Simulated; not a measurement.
**Levels of theory for the phonons of TePb (Fm-3m)**

Wanted: the same phonon run on TePb (Fm-3m) at several levels of theory.

Calculated with an electronic-structure code; DFT LDA, scalar-relativistic, plane waves, PAW; PAW set soft_1, in the first sound run; inputs show where later runs differ.

Most raw output is cut from this account.

In doubt: the program warns that the response may not be converged on this k-mesh (steps 5, 7, 9), which bears on the force constants and all frequencies.

### Step 1. The starting structure

Symmetry: Fm-3m, No. 225, cubic system. Conventional cell: a = 6.462 Å, b = 6.462 Å, c = 6.462 Å, α = 90.00°, β = 90.00°, γ = 90.00°. Te has 6 Pb at 3.23 Å nearest. Nearest to Pb lie 6 Te at 3.23 Å. Farther neighbours and most contacts between anions are not listed.

### Step 2. Relaxation, k-mesh 6×6×6

The cell and atoms are relaxed, since residual forces and stress would shift the frequencies.

Input file input.yaml:

```yaml
crystal:
  lattice:
    - [0.0, 3.231, 3.231]
    - [3.231, 0.0, 3.231]
    - [3.231, 3.231, 0.0]
  atoms:
    - { symbol: Te, position: [0.5, 0.5, 0.5] }
    - { symbol: Pb, position: [0.0, 0.0, 0.0] }
kpoints:
  mp_grid: { grid: [6, 6, 6] }
hamiltonian:
  xc: lda
  pseudopotentials: { kind: paw, paw: { folder: soft_1 }, xc_functional: pbe }
scf:
  occupations: { method: gaussian, width: 0.02 }
output:
  forces: true
  stress: true
  eigenvalues: true
  write_density: true
  write_potential: true
  elf: true
  volumetric_format: npy
relax:
  adjacent_minimum: "off"
  f_tol: 0.005
  max_steps: 80
  cell: { stress_tol: 0.05 }
```

Run with:

```bash
$ dft run input.yaml --threads 4 --pin off --max-ram 16384MiB --backend cpu --events-out ev --progress --plain --runs-dir out
```

The job ended after 1.9 s (4 threads of Arm Neoverse V2, shared host; peak memory 0.33 GiB).

The steps of the relaxation:

| step | energy less that of the first step (eV) | largest force component (eV/Å) | pressure (GPa) | volume (Å³) |
| --- | --- | --- | --- | --- |
| 1 | 0.0000 | 0.0000 | -1.70 | 67.46 |
| 2 | -0.0125 | 0.0000 | 0.69 | 64.10 |
| 3 | -0.0141 | 0.0000 | -0.05 | 65.03 |
| 4* | -0.0136 | 0.0000 | -0.05 | 65.03 |

Relaxation steps marked * repeat the geometry before them on a plane-wave basis chosen anew for their cell, so energy and pressure can jump there.

Forces are held to the 48 operations that the run works with; a distortion that breaks them can't arise in this run.

| conventional cell, symmetrised | before | after | change |
| --- | --- | --- | --- |
| a (Å) | 6.462 | 6.384 | -1.2 % |
| b (Å) | 6.462 | 6.384 | -1.2 % |
| c (Å) | 6.462 | 6.384 | -1.2 % |
| volume (Å³/atom) | 33.73 | 32.52 | -3.6 % |

Final coordinates:

```
Te Pb
1.0
     0.00000    3.19176    3.19176
     3.19176    0.00000    3.19176
     3.19176    3.19176    0.00000
Te Pb
1 1
Direct
  0.50000 0.50000 0.50000
  0.00000 0.00000 0.00000
```

This step gave:

- pressure: -0.04891 GPa
- gap on the k-mesh: 0.5789 eV
- volume per atom: 32.52 Å³
- direct gap on mesh: 0.5789 eV

Electrostatic potential energy in the ac plane of the conventional cell at fractional y = 0.000, with atoms of Te and Pb within 0.2 Å of it. With pseudopotentials it is smooth inside the atoms' cores, unlike the true potential.

Ten even steps from '0' (-33 eV) to '9' (13 eV), each cell a mean:
```
002798528952798500
015899732325899720
468999975468999875
889999998899999998
999999999999999999
789999987788999987
247999852137899852
624898610003899625
962798400101798439
952798500002798528
325899720015899732
468999875468999975
899999998889999998
999999999999999999
788999987789999987
137899852247999852
003899625624898610
101798439962798400
```
Columns run along a (6.4 Å; values clipped at the 3rd and 97th percentile), rows up along c (6.4 Å), edges of the conventional cell, whose origin can differ from the input's. Atoms in or near the plane, at fractional coordinates: Te at (0.50, 0.00), Te at (0.00, 0.50), Pb at (0.00, 0.00), Pb at (0.50, 0.50).

ELF in the ac plane of the conventional cell at fractional y = 0.000, with atoms of Te and Pb within 0.2 Å of it. It is the smooth field of the valence electrons, not physical close to the nuclei.

Ten even steps from '0' (0.02) to '9' (0.62), each cell a mean:
```
036559841027964651
466448974468953565
664326998899832456
443113689987411234
765211245543111356
999621345543214899
679953466665337987
147964663246448962
016974640026559840
027964651036559841
468953565466448974
899832456664326998
987411234443113689
543111356765211245
543214899999621345
665337987679953466
246448962147964663
026559840016974640
```
Columns run along a (6.4 Å), rows up along c (6.4 Å), edges of the conventional cell, whose origin can differ from the input's. Atoms in or near the plane, at fractional coordinates: Te at (0.50, 0.00), Te at (0.00, 0.50), Pb at (0.00, 0.00), Pb at (0.50, 0.50).

Valence density in the ac plane of the conventional cell at fractional y = 0.000, with atoms of Te and Pb within 0.2 Å of it. It is the smooth field of the valence electrons, not physical close to the nuclei.

Ten steps, logarithmic in the rise over the least value, from '0' (0 e/Å³) to '9' (16 e/Å³), each cell a mean:
```
774211368974211367
653101246653111246
331000123322100123
110000011211000011
110000001110000011
221000012221000112
432100134542101234
863211357764211257
984211367875212369
974211367774211368
653111246653101246
322100123331000123
211000011110000011
110000011110000001
221000112221000012
542101234432100134
764211257863211357
875212369984211367
```
Columns run along a (6.4 Å), rows up along c (6.4 Å), edges of the conventional cell, whose origin can differ from the input's. Atoms in or near the plane, at fractional coordinates: Te at (0.50, 0.00), Te at (0.00, 0.50), Pb at (0.00, 0.00), Pb at (0.50, 0.50).

In this step the volume went from 33.73 to 32.52 Å³/atom.

### Step 3. Relaxation, k-mesh 8×8×8

The relaxation is repeated from its end, on the mesh and smearing that suit the cell and gap now reached.

input.yaml, the sections that differ from step 2:

```yaml
crystal:
  lattice:
    - [0.0, 3.1917633476, 3.1917633476]
    - [3.1917633476, 0.0, 3.1917633476]
    - [3.1917633476, 3.1917633476, 0.0]
  atoms:
    - { symbol: Te, position: [0.5, 0.5, 0.5] }
    - { symbol: Pb, position: [0.0, 0.0, 0.0] }
kpoints:
  mp_grid: { grid: [8, 8, 8] }
output:
  forces: true
  stress: true
  eigenvalues: true
# hamiltonian, scf, relax: as in step 2
```

The job ended after 2.3 s (4 threads; peak memory 0.35 GiB; 7.7 s of CPU time).

Little changed from the start: no atom moved by 0.005 Å and no cell edge by 0.1 %.

Numbers from this step:

- pressure: 0.02793 GPa
- gap on the k-mesh: 0.5750 eV
- volume per atom: 32.46 Å³
- direct gap on mesh: 0.5750 eV

In this step the volume went from 32.52 to 32.46 Å³/atom.

### Step 4. Relaxing to small forces for the phonons

Phonons need a cell at rest on their own settings, so the relaxation is repeated with tight tolerances on forces and stress on the k mesh and occupations of the first response run.

input.yaml, the sections that differ from step 3:

```yaml
crystal:
  lattice:
    - [0.0, 3.1897900954, 3.1897900954]
    - [3.1897900954, 0.0, 3.1897900954]
    - [3.1897900954, 3.1897900954, 0.0]
  atoms:
    - { symbol: Te, position: [0.5, 0.5, 0.5] }
    - { symbol: Pb, position: [0.0, 0.0, 0.0] }
scf:
  occupations: { method: fixed }
relax:
  adjacent_minimum: "off"
  f_tol: 0.001
  max_steps: 60
  cell: { stress_tol: 0.01 }
# kpoints, hamiltonian, output: as in step 3
```

It took 2.3 s on 4 threads; peak memory 0.34 GiB.

Little changed from the start: no atom moved by 0.005 Å and no cell edge by 0.1 %.

This step gave:

* pressure: 1.38e-4 GPa
* gap on the k-mesh: 0.5762 eV
* volume per atom: 32.47 Å³
* direct gap on mesh: 0.5762 eV

The forces vanish by symmetry and the pressure is 0.000 GPa, within the tolerances set. The cell now holds 32.47 Å³/atom.

### Step 5. Phonons at this level, cutoff 420 eV, k-mesh 8×8×8

Phonons at the base level, against which the other rungs are read.

input.yaml, the sections that differ from step 4:

```yaml
crystal:
  lattice:
    - [0.0, 3.1903967153, 3.1903967153]
    - [3.1903967153, 0.0, 3.1903967153]
    - [3.1903967153, 3.1903967153, 0.0]
  atoms:
    - { symbol: Te, position: [0.5, 0.5, 0.5] }
    - { symbol: Pb, position: [0.0, 0.0, 0.0] }
output:
  eigenvalues: true
phonons:
  method: dfpt
  dielectric: true
  rigid_motions: translations
  raman: true
# kpoints, hamiltonian, scf: as in step 4
# relax: removed
```

Wall time 4.2 min (4 threads); peak memory 2 GiB; 17 min of CPU time.

Numbers from this step:

```
sum-rule residual before enforcement                    : 1.24e-4 eV/Å²
miss of the charge sum rule                             : 0.006539 e
estimated error of the dielectric tensor                : 0.1672
estimated error of the Born charges                     : 0.05813 e
point group                                             : m-3m
highest optical mode at the zone centre (no LO-TO term) : 42.71 cm⁻¹
lowest optical zone-centre mode                         : 42.71 cm⁻¹
mean high-frequency dielectric constant                 : 32.70
largest Born charge (third of the trace)                : -6.054 e
mean static dielectric constant                         : 225.5
top of the zone-centre spectrum with the field          : 112.2 cm⁻¹
```

Without the LO-TO term. Patterns of degenerate modes are one choice out of their space. The modes at Γ (shares of kinetic energy by element, %):

| mode | frequency (cm⁻¹) | symmetry | Te % | Pb % |
| --- | --- | --- | --- | --- |
| 1 | 0.0 | acoustic | 38 | 62 |
| 2 | 0.0 | acoustic | 38 | 62 |
| 3 | 0.0 | acoustic | 38 | 62 |
| 4 | 42.7 | T1u | 62 | 38 |
| 5 | 42.7 | T1u | 62 | 38 |
| 6 | 42.7 | T1u | 62 | 38 |

Displacements in mode 4 (42.7 cm⁻¹), the largest set to 1:
```
Te1  1.00  0.00  0.00
Pb2 -0.62  0.00  0.00
```

Optical modes at the zone centre, without and with the macroscopic field of the longitudinal modes; each column is sorted by frequency, so a row need not hold one and the same mode. Modes with and without the field, by row:

| rank among optical modes | no field (cm⁻¹) | q along (1, 0, 0) (cm⁻¹) |
| --- | --- | --- |
| 1 | 42.7 | 42.7 |
| 2 | 42.7 | 42.7 |
| 3 | 42.7 | 112.2 |

High-frequency dielectric tensor:

```
32.70  0.00  0.00
 0.00 32.70  0.00
 0.00  0.00 32.70
```

Born charge (rows field, columns displacement) (e), principal values of the symmetric part by kind of site:

| atom | atoms with these values | low | middle | high | mean |
| --- | --- | --- | --- | --- | --- |
| Te1 | 1 | -6.05 | -6.05 | -6.05 | -6.05 |
| Pb2 | 1 | 6.05 | 6.05 | 6.05 | 6.05 |

In full for Te1:

```
-6.05  0.00  0.00
 0.00 -6.05  0.00
 0.00  0.00 -6.05
```

Transverse modes. Lines of the infrared spectrum (strongest = 100):

| position (cm⁻¹) | label | relative intensity |
| --- | --- | --- |
| 43 | T1u | 100 |

Acoustic zeros apart, the lowest mode solved is real, 42.7 cm⁻¹.

The log warns of the k mesh: “the force constants stand on the 8×8×8 k-mesh, whose period is 8.30 times the interband length at k = (0.0000, 0.1250, -0.3750), direct gap 1.672 eV, under 14: take them and everything formed from them as unconverged”.

### Step 6. Relaxation at the next level, cutoff 420 eV, k-mesh 8×8×8

PBE is the common GGA; it tends to give cells a little large. The cell is relaxed at this level first, starting from the base cell; the level goes from LDA, PAW; PAW set soft_1 to PBE, PAW; PAW set soft_1.

This step: DFT PBE, scalar-relativistic, plane waves, PAW; PAW set soft_1.

input.yaml, the sections that differ from step 5:

```yaml
hamiltonian:
  xc: pbe
  pseudopotentials: { kind: paw, paw: { folder: soft_1 } }
output:
  forces: true
  stress: true
  eigenvalues: true
relax:
  adjacent_minimum: "off"
  f_tol: 0.001
  max_steps: 60
  cell: { stress_tol: 0.01 }
# crystal, kpoints, scf: as in step 5
# phonons: removed
```

The job ended after 3 s (4 threads; peak memory 0.36 GiB).

Relaxation path:

| step | energy less that of the first step (eV) | largest force component (eV/Å) | pressure (GPa) | volume (Å³) |
| --- | --- | --- | --- | --- |
| 1 | 0.0000 | 0.0000 | 4.12 | 64.95 |
| 2 | -0.0612 | 0.0000 | -1.12 | 73.17 |
| 3 | -0.0695 | 0.0000 | -0.18 | 71.24 |
| 4 | -0.0697 | 0.0000 | 0.01 | 70.89 |
| 5* | -0.0705 | 0.0000 | 0.00 | 70.89 |

Relaxation steps marked * repeat the geometry before them on a plane-wave basis chosen anew for their cell, so energy and pressure can jump there.

Forces are held to the 48 operations that the run works with; a distortion that breaks them can't arise in this run.

| conventional cell, symmetrised | before | after | change |
| --- | --- | --- | --- |
| a (Å) | 6.381 | 6.570 | +3.0 % |
| b (Å) | 6.381 | 6.570 | +3.0 % |
| c (Å) | 6.381 | 6.570 | +3.0 % |
| volume (Å³/atom) | 32.47 | 35.44 | +9.1 % |

The relaxed structure:

```cif
data_structure
_symmetry_space_group_name_H-M 'P 1'
_symmetry_Int_Tables_number 1
_cell_length_a 4.6455
_cell_length_b 4.6455
_cell_length_c 4.6455
_cell_angle_alpha 60.000
_cell_angle_beta 60.000
_cell_angle_gamma 60.000
_cell_volume 70.89
loop_
_atom_site_label
_atom_site_type_symbol
_atom_site_fract_x
_atom_site_fract_y
_atom_site_fract_z
_atom_site_occupancy
Te1 Te 0.50000 0.50000 0.50000 1
Pb2 Pb 0.00000 0.00000 0.00000 1
```

Numbers from this step:

| Item | Value |
| --- | --- |
| pressure | 0.002682 GPa |
| gap on the k-mesh | 0.8345 eV |
| volume per atom | 35.44 Å³ |
| direct gap on mesh | 0.8345 eV |

The volume is 35.44 Å³/atom, +9.1 % against the base level.

### Step 7. Phonons at this level, cutoff 420 eV, k-mesh 8×8×8 (run 2)

Phonons at this level's own cell.

input.yaml, the sections that differ from step 6:

```yaml
crystal:
  lattice:
    - [0.0, 3.2848629614, 3.2848629614]
    - [3.2848629614, 0.0, 3.2848629614]
    - [3.2848629614, 3.2848629614, 0.0]
  atoms:
    - { symbol: Te, position: [0.5, 0.5, 0.5] }
    - { symbol: Pb, position: [0.0, 0.0, 0.0] }
output:
  eigenvalues: true
phonons:
  method: dfpt
  dielectric: true
  rigid_motions: translations
# kpoints, hamiltonian, scf: as in step 6
# relax: removed
```

Wall time 32 s (4 threads); peak memory 0.78 GiB.

The highest optical mode at the zone centre (no LO-TO term) is 20.8 cm⁻¹, -21.9 cm⁻¹ against the base run, at a volume +9.1 % from the base.

The log warns of the k mesh: “the force constants stand on the 8×8×8 k-mesh, whose period is 9.30 times the interband length at k = (0.0000, 0.0000, -0.5000), direct gap 0.834 eV, under 14: take them and everything formed from them as unconverged”.

### Step 8. Relaxation at the next level, cutoff 420 eV, k-mesh 8×8×8 (run 2)

PBE is the common GGA; it tends to give cells a little large. A dispersion correction is added, which pulls weakly bound parts together and so changes the cell and the soft modes. The cell is relaxed at this level first, starting from the base cell; the level goes from LDA, PAW; PAW set soft_1 to PBE+D3(BJ), PAW; PAW set soft_1. More than one thing changes, so a shift can't be laid on one alone.

This step: DFT PBE+D3(BJ), scalar-relativistic, plane waves, PAW; PAW set soft_1.

Input file input.yaml:

```yaml
crystal:
  lattice:
    - [0.0, 3.1903967153, 3.1903967153]
    - [3.1903967153, 0.0, 3.1903967153]
    - [3.1903967153, 3.1903967153, 0.0]
  atoms:
    - { symbol: Te, position: [0.5, 0.5, 0.5] }
    - { symbol: Pb, position: [0.0, 0.0, 0.0] }
kpoints:
  mp_grid: { grid: [8, 8, 8] }
hamiltonian:
  xc: pbe
  dispersion: d3bj
  pseudopotentials: { kind: paw, paw: { folder: soft_1 } }
scf:
  occupations: { method: fixed }
output:
  forces: true
  stress: true
  eigenvalues: true
relax:
  adjacent_minimum: "off"
  f_tol: 0.001
  max_steps: 60
  cell: { stress_tol: 0.01 }
```

Elapsed: 2.9 s, on 4 threads; peak memory 0.36 GiB.

The steps of the relaxation:

| step | energy less that of the first step (eV) | largest force component (eV/Å) | pressure (GPa) | volume (Å³) |
| --- | --- | --- | --- | --- |
| 1 | 0.0000 | 0.0000 | 1.98 | 64.95 |
| 2 | -0.0135 | 0.0000 | -0.66 | 68.82 |
| 3 | -0.0160 | 0.0000 | -0.06 | 67.81 |
| 4 | -0.0160 | 0.0000 | 0.00 | 67.71 |
| 5* | -0.0164 | 0.0000 | 0.00 | 67.71 |

Relaxation steps marked * repeat the geometry before them on a plane-wave basis chosen anew for their cell, so energy and pressure can jump there.

Forces are held to the 48 operations that the run works with; a distortion that breaks them can't arise in this run.

| conventional cell, symmetrised | before | after | change |
| --- | --- | --- | --- |
| a (Å) | 6.381 | 6.470 | +1.4 % |
| b (Å) | 6.381 | 6.470 | +1.4 % |
| c (Å) | 6.381 | 6.470 | +1.4 % |
| volume (Å³/atom) | 32.47 | 33.86 | +4.3 % |

Final coordinates:

```cif
data_structure
_symmetry_space_group_name_H-M 'P 1'
_symmetry_Int_Tables_number 1
_cell_length_a 4.5750
_cell_length_b 4.5750
_cell_length_c 4.5750
_cell_angle_alpha 60.000
_cell_angle_beta 60.000
_cell_angle_gamma 60.000
_cell_volume 67.71
loop_
_atom_site_label
_atom_site_type_symbol
_atom_site_fract_x
_atom_site_fract_y
_atom_site_fract_z
_atom_site_occupancy
Te1 Te 0.50000 0.50000 0.50000 1
Pb2 Pb 0.00000 0.00000 0.00000 1
```

The volume is 33.86 Å³/atom, +4.3 % against the base level.

### Step 9. Phonons at this level, cutoff 420 eV, k-mesh 8×8×8 (run 3)

input.yaml, the sections that differ from step 8:

```yaml
crystal:
  lattice:
    - [0.0, 3.2350128781, 3.2350128781]
    - [3.2350128781, 0.0, 3.2350128781]
    - [3.2350128781, 3.2350128781, 0.0]
  atoms:
    - { symbol: Te, position: [0.5, 0.5, 0.5] }
    - { symbol: Pb, position: [0.0, 0.0, 0.0] }
output:
  eigenvalues: true
phonons:
  method: dfpt
  dielectric: true
  rigid_motions: translations
# kpoints, hamiltonian, scf: as in step 8
# relax: removed
```

It took 31 s on 4 threads; peak memory 0.78 GiB; 2 min of CPU time.

The highest optical mode at the zone centre (no LO-TO term) is 44.1 cm⁻¹, +1.4 cm⁻¹ against the base run, at a volume +4.3 % from the base.

The log warns of the k mesh: “the force constants stand on the 8×8×8 k-mesh, whose period is 8.87 times the interband length at k = (0.0000, 0.1250, -0.3750), direct gap 1.718 eV, under 14: take them and everything formed from them as unconverged”.

### Step 10. Relaxation at the next level, cutoff 500 eV, k-mesh 8×8×8

The meta-GGA r2SCAN uses the kinetic energy density and often gives cells nearer experiment than a GGA. The cell is relaxed at this level first, starting from the base cell; the level goes from LDA, PAW; PAW set soft_1 to r2SCAN, PAW; PAW set soft_1, with a cutoff of 500 eV.

This step: DFT r2SCAN, scalar-relativistic, plane waves, PAW; PAW set soft_1.

Input file input.yaml:

```yaml
crystal:
  lattice:
    - [0.0, 3.1903967153, 3.1903967153]
    - [3.1903967153, 0.0, 3.1903967153]
    - [3.1903967153, 3.1903967153, 0.0]
  atoms:
    - { symbol: Te, position: [0.5, 0.5, 0.5] }
    - { symbol: Pb, position: [0.0, 0.0, 0.0] }
kpoints:
  mp_grid: { grid: [8, 8, 8] }
hamiltonian:
  xc: r2scan
  pseudopotentials: { kind: paw, paw: { folder: soft_1 } }
scf:
  occupations: { method: fixed }
output:
  forces: true
  stress: true
  eigenvalues: true
relax:
  adjacent_minimum: "off"
  f_tol: 0.001
  max_steps: 60
  cell: { stress_tol: 0.01 }
```

It took 11 s on 4 threads; peak memory 0.56 GiB.

The steps of the relaxation:

| step | energy less that of the first step (eV) | largest force component (eV/Å) | pressure (GPa) | volume (Å³) |
| --- | --- | --- | --- | --- |
| 1 | 0.0000 | 0.0000 | 3.57 | 64.95 |
| 2 | -0.0410 | 0.0000 | -1.25 | 72.03 |
| 3 | -0.0500 | 0.0000 | -0.16 | 70.06 |
| 4 | -0.0501 | 0.0000 | 0.01 | 69.77 |
| 5* | -0.0506 | 0.0000 | 0.02 | 69.77 |
| 6 | -0.0506 | 0.0000 | 0.00 | 69.80 |
| 7* | -0.0506 | 0.0000 | 0.00 | 69.80 |

Relaxation steps marked * repeat the geometry before them on a plane-wave basis chosen anew for their cell, so energy and pressure can jump there.

The run keeps the 48 symmetry operations that it works with, so distortions that break them were not tested.

| conventional cell, symmetrised | before | after | change |
| --- | --- | --- | --- |
| a (Å) | 6.381 | 6.536 | +2.4 % |
| b (Å) | 6.381 | 6.536 | +2.4 % |
| c (Å) | 6.381 | 6.536 | +2.4 % |
| volume (Å³/atom) | 32.47 | 34.90 | +7.5 % |

The relaxed structure:

```
Te Pb
1.0
     0.00000    3.26796    3.26796
     3.26796    0.00000    3.26796
     3.26796    3.26796    0.00000
Te Pb
1 1
Cartesian
  3.2680 3.2680 3.2680
  0.0000 0.0000 0.0000
```

The volume is 34.90 Å³/atom, +7.5 % against the base level.

The cell grew by 7.5 % in volume.

[end of part 1 of 2]

[Logs are printed without paths, hosts, clocks, repeated set-up lines and the standing remarks that a program may print on its own settings, such as how far it seeks lower states.]

[Hosts, paths, dates, database ids (printed as entryN), source tags and the programs' standing remarks are cut or masked in the printed files.]
